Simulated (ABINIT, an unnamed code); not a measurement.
# P2Ru (Pnnm): G0W0 on several meshes in ABINIT, part 2 of 2

Aim: the GW shift of P2Ru (Pnnm) against the k mesh.

ABINIT 10.8.3; LDA and many-body steps on it, plane waves. Known limits of the many-body steps: not at the basis limit; no spin polarisation; d states lean on the start; no spin-orbit coupling; coarse k mesh.

So far. Step 4 (4×2×4): The gap on the mesh goes from 0.46 eV to 0.82 eV, a correction of +0.36 eV. Step 5 (Empty states on the mesh, 2×2×4 mesh, 199 bands): On this mesh the gap is 0.461 eV.

### 7. 2×2×4

This step: G0W0 on LDA, plane waves, norm-conserving pseudopotentials.

run.abi

```
acell 3*1.0 Angstrom
rprim 
  5.116900000000 0.000000000000 0.000000000000
  0.000000000000 5.891500000000 0.000000000000
  0.000000000000 0.000000000000 2.870900000000
ntypat 2
znucl 15 44
natom 6
typat 1 1 1 1 2 2
xred 
  0.161700000000 0.372700000000 0.000000000000
  0.838300000000 0.627300000000 0.000000000000
  0.661700000000 0.127300000000 0.500000000000
  0.338300000000 0.872700000000 0.500000000000
  0.000000000000 0.000000000000 0.000000000000
  0.500000000000 0.500000000000 0.500000000000
pp_dirpath "pseudos"
pseudos "P.upf, Ru.upf"
ecut 40
ngkpt 2 2 4
nshiftk 1
shiftk 0 0 0
kptopt 1
chksymbreak 0
istwfk *1
occopt 1
irdwfk 1
optdriver 4
nband 181
gwcalctyp 0
ecutsigx 40
symsigma 1
nkptgw 3
kptgw 
  0.0000000000 0.5000000000 0.5000000000
  0.0000000000 0.0000000000 0.2500000000
  0.0000000000 0.0000000000 0.0000000000
bdgw 
  25 28
  25 28
  25 28
ecuteps 6.5
irdscr 1
ppmodel 1
indata_prefix "in"
outdata_prefix "out"
tmpdata_prefix "tmp"
```

Command:

```bash
$ OMP_NUM_THREADS=1 mpirun -n 16 abinit run.abi > log
```

Numbers of over 12 decimals in the logs are rounded to 6 here.

The log of the run:

```text
.Version 10.8.3 of ABINIT. v10.8.2 released Aug 2026.

 Symmetries : space group Pn n m (# 58); Bravais oP (primitive ortho.)
[... echo of the input left out ...]
== DATASET  1 ==================================================================
-   mpi_nproc: 16, omp_nthreads: 1 (-1 if OMP is not activated)

--- !DatasetInfo
iteration_state: {dtset: 1, }
dimensions: {natom: 6, nkpt: 12, mband: 181, nsppol: 1, nspinor: 1, nspden: 1, mpw: 7104, }
cutoff_energies: {ecut:  40.0, pawecutdg:  -1.0, }
electrons: {nelect:   5.20000000E+01, charge:   0.00000000E+00, occopt:   1.00000000E+00, tsmear:   1.00000000E-02, }

 SIGMA: Calculation of the GW corrections

 Based on a program developped by R.W. Godby, V. Olevano, G. Onida, and L. Reining.
 Incorporated in ABINIT by V. Olevano, G.-M. Rignanese, and M. Torrent.
.Using double precision arithmetic ; gwpc =  8

[... cell and pseudopotentials left out ...]
--------------------------------------------------------------------------------

 ==== K-mesh for the wavefunctions ====
 Number of points in the irreducible wedge :    12
[... list of points left out ...]
 Together with  8 symmetry operations and time-reversal symmetry
 yields    16 points in the full Brillouin Zone.

 ==== Q-mesh for screening function ====
 Number of points in the irreducible wedge :    12
[... list of points left out ...]
 Together with  8 symmetry operations and time-reversal symmetry
 yields    16 points in the full Brillouin Zone.

 vcoul_init : cutoff-mode = AUXILIARY_FUNCTION
 q-points for optical limit:   1
     1)      0.000010    0.000020    0.000030
 setmesh: FFT mesh size selected  =    60x   64x   32
          total number of points  =       122880

 Number of electrons calculated from density =   52.0000; Expected =   52.0000
[...]
number of plane-waves for wavefunctions          7043
 number of bands                                   181
 number of q-points in IBZ                          12
 number of frequencies                               2
 number of real frequencies                          1
 number of imag frequencies                          1

 matrix elements of self-energy operator (all in [eV])

 Perturbative Calculation

--- !SelfEnergy_ee
iteration_state: {dtset: 1, }
kpoint     : [   0.000,    0.500,    0.500, ]
spin       : 1
KS_gap     :    1.336
QP_gap     :    2.484
Delta_QP_KS:    1.149
data: !SigmaeeData |
     Band     E0 <VxcDFT>   SigX SigC(E0)      Z dSigC/dE  Sig(E)    E-E0       E
       25  10.503 -13.257 -15.037   1.437   0.796  -0.257 -13.530  -0.273  10.229
       26  10.503 -13.257 -15.037   1.437   0.796  -0.257 -13.530  -0.273  10.229
       27  11.838 -19.920 -15.490  -3.292   0.770  -0.299 -19.044   0.876  12.714
[...]
--- !SelfEnergy_ee
iteration_state: {dtset: 1, }
kpoint     : [   0.000,    0.000,    0.250, ]
spin       : 1
KS_gap     :    1.342
QP_gap     :    2.054
Delta_QP_KS:    0.712
data: !SigmaeeData |
     Band     E0 <VxcDFT>   SigX SigC(E0)      Z dSigC/dE  Sig(E)    E-E0       E
[...]
--- !SelfEnergy_ee
iteration_state: {dtset: 1, }
kpoint     : [   0.000,    0.000,    0.000, ]
spin       : 1
KS_gap     :    1.832
QP_gap     :    1.323
Delta_QP_KS:   -0.509
data: !SigmaeeData |
     Band     E0 <VxcDFT>   SigX SigC(E0)      Z dSigC/dE  Sig(E)    E-E0       E
[...]
27  12.069 -12.398  -8.683  -3.659   0.791  -0.265 -12.353   0.044  12.113
       28  13.580 -12.538  -8.022  -4.440   0.784  -0.275 -12.479   0.059  13.639

== END DATASET(S) ==============================================================
================================================================================

 -outvars: echo values of variables after computation  --------
           etotal      0.0000000000E+00
            nband         181
             nkpt          12
          spgroup          58
 [... the other variables as echoed above ...]

 Calculation completed.
```

Numbers from this step:

| Item | Value |
| --- | --- |
| G0W0 gap on the points computed | 0.8400 eV |
| starting gap on the mesh | 0.4607 eV |
| k of the valence top | 0, 0, 0 |
| k of the conduction bottom | 0, 0, 0.25 |
| Z at the valence top | 0.764 |
| Z at the conduction bottom | 0.776 |
| least direct G0W0 gap on the computed points | 1.323 eV |

Against G0W0 in ABINIT (4×2×4 mesh, 181 bands, screening to 176.9 eV, Godby-Needs plasmon pole), the gap moves by +0.017 eV.

### 8. Empty states on the mesh, 4×4×6 mesh, 199 bands

This step: DFT, LDA, plane waves, norm-conserving pseudopotentials.

run.abi: that of step 7 with these lines changed.

```diff
@@ -19,3 +19,3 @@
 ecut 40
-ngkpt 2 2 4
+ngkpt 4 4 6
 nshiftk 1
@@ -24,22 +24,10 @@
 chksymbreak 0
+iscf -2
+irdden 1
 istwfk *1
-occopt 1
-irdwfk 1
-optdriver 4
-nband 181
-gwcalctyp 0
-ecutsigx 40
-symsigma 1
-nkptgw 3
-kptgw 
-  0.0000000000 0.5000000000 0.5000000000
-  0.0000000000 0.0000000000 0.2500000000
-  0.0000000000 0.0000000000 0.0000000000
-bdgw 
-  25 28
-  25 28
-  25 28
-ecuteps 6.5
-irdscr 1
-ppmodel 1
+nband 199
+nbdbuf 18
+tolwfr 1e-09
+nstep 60
+prtvol 0
 indata_prefix "in"
```

The log of the run:

```text
.Version 10.8.3 of ABINIT. v10.8.2 released Aug 2026.

 Symmetries : space group Pn n m (# 58); Bravais oP (primitive ortho.)
[... echo of the input left out ...]
== DATASET  1 ==================================================================
-   mpi_nproc: 16, omp_nthreads: 1 (-1 if OMP is not activated)
-    --> not optimal distribution: autoparal keyword recommended in input file <--

--- !DatasetInfo
iteration_state: {dtset: 1, }
dimensions: {natom: 6, nkpt: 36, mband: 199, nsppol: 1, nspinor: 1, nspden: 1, mpw: 7104, }
cutoff_energies: {ecut:  40.0, pawecutdg:  -1.0, }
[...]
2.99894    3.01765    3.04591    3.04692    3.05018    3.05691    3.07059    3.07094
   3.08851    3.11070    3.11339    3.11388    3.12220    3.12905    3.13413    3.14085
   3.14591    3.16569    3.17555    3.20069    3.23069    3.23460    3.24228
 prteigrs : prtvol=0 or 1, do not print more k-points.

== END DATASET(S) ==============================================================
================================================================================

 -outvars: echo values of variables after computation  --------
            nband         199
             nkpt          36
          spgroup          58
 [... the other variables as echoed above ...]

 Calculation completed.
```

Numbers from this step:

| Item | Value |
| --- | --- |
| gap | 0.5483 eV |
| k of the valence top | 0, 0.5, 0.5 |
| k of the conduction bottom | 0, 0, 0.1667 |
| least direct gap | 1.179 eV |
| k points computed | 36 |
| lowest point of the top converged band, above the valence top | 71.2949 eV |

On this mesh the gap is 0.548 eV.

### 9. Screening, 4×4×6 mesh, 181 bands, screening to 176.9 eV

This step: RPA screening on LDA, plane waves, norm-conserving pseudopotentials.

run.abi: that of step 8 with these lines changed.

```diff
@@ -24,10 +24,11 @@
 chksymbreak 0
-iscf -2
-irdden 1
 istwfk *1
-nband 199
-nbdbuf 18
-tolwfr 1e-09
-nstep 60
-prtvol 0
+occopt 1
+irdwfk 1
+optdriver 3
+nband 181
+ecuteps 6.5
+inclvkb 2
+awtr 1
+symchi 1
 indata_prefix "in"
```

The log of the run:

```text
.Version 10.8.3 of ABINIT. v10.8.2 released Aug 2026.

 Symmetries : space group Pn n m (# 58); Bravais oP (primitive ortho.)
[... echo of the input left out ...]
== DATASET  1 ==================================================================
-   mpi_nproc: 16, omp_nthreads: 1 (-1 if OMP is not activated)

--- !DatasetInfo
iteration_state: {dtset: 1, }
dimensions: {natom: 6, nkpt: 36, mband: 181, nsppol: 1, nspinor: 1, nspden: 1, mpw: 7104, }
cutoff_energies: {ecut:  40.0, pawecutdg:  -1.0, }
[...]
--------------------------------------------------------------------------------
[... chi0 elements left out ...]
 For q-point:  0.000010 0.000020 0.000030
  dielectric constant =  17.7119
  dielectric constant without local fields =  18.7412

  Average fulfillment of the sum rule on Im[epsilon] for q-point    1 :     73.82  [%]
[... wings left out ...]
  q-point number  2        q = ( 0.250000, 0.000000, 0.000000) [r.l.u.]
--------------------------------------------------------------------------------
[... chi0 elements left out ...]
  Average fulfillment of the sum rule on Im[epsilon] for q-point    2 :     82.67  [%]

 [... 34 further q-points ...]
```

Numbers from this step:

| Quantity | Value |
| --- | --- |
| ε∞ with local fields, on this mesh, along the program's q direction | 17.71 |
| the same without local fields | 18.74 |
| plasma frequency | 28.78 eV |
| plane waves in the screening matrix | 449 |

### 10. 4×4×6

This step: G0W0 on LDA, plane waves, norm-conserving pseudopotentials.

run.abi: that of step 9 with these lines changed.

```diff
@@ -27,8 +27,21 @@
 irdwfk 1
-optdriver 3
+optdriver 4
 nband 181
+gwcalctyp 0
+ecutsigx 40
+symsigma 1
+nkptgw 4
+kptgw 
+  0.0000000000 0.5000000000 0.5000000000
+  0.0000000000 0.0000000000 0.1666666667
+  0.0000000000 0.2500000000 0.1666666667
+  0.0000000000 0.0000000000 0.0000000000
+bdgw 
+  25 28
+  25 28
+  25 28
+  25 28
 ecuteps 6.5
-inclvkb 2
-awtr 1
-symchi 1
+irdscr 1
+ppmodel 1
 indata_prefix "in"
```

The log of the run:

```text
.Version 10.8.3 of ABINIT. v10.8.2 released Aug 2026.

 Symmetries : space group Pn n m (# 58); Bravais oP (primitive ortho.)
[... echo of the input left out ...]
== DATASET  1 ==================================================================
-   mpi_nproc: 16, omp_nthreads: 1 (-1 if OMP is not activated)

--- !DatasetInfo
iteration_state: {dtset: 1, }
dimensions: {natom: 6, nkpt: 36, mband: 181, nsppol: 1, nspinor: 1, nspden: 1, mpw: 7104, }
cutoff_energies: {ecut:  40.0, pawecutdg:  -1.0, }
[...]
Band     E0 <VxcDFT>   SigX SigC(E0)      Z dSigC/dE  Sig(E)    E-E0       E
[...]
27  12.069 -12.392  -8.927  -3.530   0.790  -0.267 -12.443  -0.051  12.018
       28  13.580 -12.533  -8.141  -4.433   0.783  -0.277 -12.566  -0.032  13.547

== END DATASET(S) ==============================================================
================================================================================

 -outvars: echo values of variables after computation  --------
           etotal      0.0000000000E+00
            nband         181
             nkpt          36
          spgroup          58
 [... the other variables as echoed above ...]

 Calculation completed.
```

Numbers from this step:

| Quantity | Value |
| --- | --- |
| G0W0 gap on the mesh | 0.6880 eV |
| starting gap on the mesh | 0.5483 eV |
| k of the valence top | 0, 0, 0 |
| k of the conduction bottom | 0, 0, 0.1667 |
| least direct G0W0 gap on the computed points | 1.233 eV |

Against G0W0 in ABINIT (4×2×4 mesh, 181 bands, screening to 176.9 eV, Godby-Needs plasmon pole), the gap moves by −0.135 eV.

### 11. Side by side

```tsv
run	mesh	bands	screening cutoff (eV)	DFT gap (eV)	gap on the mesh (eV)	direct (eV)	ε∞ used
4×2×4	4×2×4	181	176.9	0.461	0.823	1.316	14.61
2×2×4	2×2×4	181	176.9	0.461	0.840	1.323	15.96
4×4×6	4×4×6	181	176.9	0.548	0.688	1.233	17.71
```

### 12. Results

| Item | Value |
| --- | --- |
| 4×2×4 | 0.823 eV |
| 2×2×4 | 0.840 eV |
| 4×4×6 | 0.688 eV |
| known limits | not at the basis limit; no spin polarisation; d states lean on the start; no spin-orbit coupling; coarse k mesh |

2×2×4: +0.017 eV against 4×2×4. 4×4×6: −0.135 eV against 4×2×4, +0.088 eV of it in the start. Bands and cutoff are finite, so the gap is not at the basis limit. The miss can reach some tenths of an eV and take either sign; the mesh is an error of its own. The 4×2×4 mesh is coarse for this cell, which bears on the long-range parts of exchange and screening. The runs have no spin polarisation. For a closed low-spin shell that is the natural state; where a d or f shell is open it is a constraint, and the gap is then not the crystal's own. With d states at the gap, one-shot GW leans hard on its start. The many-body steps are scalar-relativistic: spin-orbit coupling is not in them.

[Paths, hosts, dates, memory and timing lines, banners, echoed tables and standing remarks are left out of the program output.]

[Logs are printed without paths, hosts, clocks, repeated set-up lines and the standing remarks that a program may print on its own settings, such as how far it seeks lower states.]

[Runs of the session that timed out or met a known fault of the program may be left out.]

[Hosts, paths, dates, database ids (printed as entryN), source tags and the programs' standing remarks are cut or masked in the printed files.]

[G0W0 gaps are taken among the corrected bands and points alone; a level outside them can change the order at an edge.]

[Where the unnamed code stands beside ABINIT at settings called matched, ABINIT's density can come from a denser mesh and the files from another edition; pairs whose starting gaps differed by over 0.03 eV were left out, so agreement reads better than it is.]
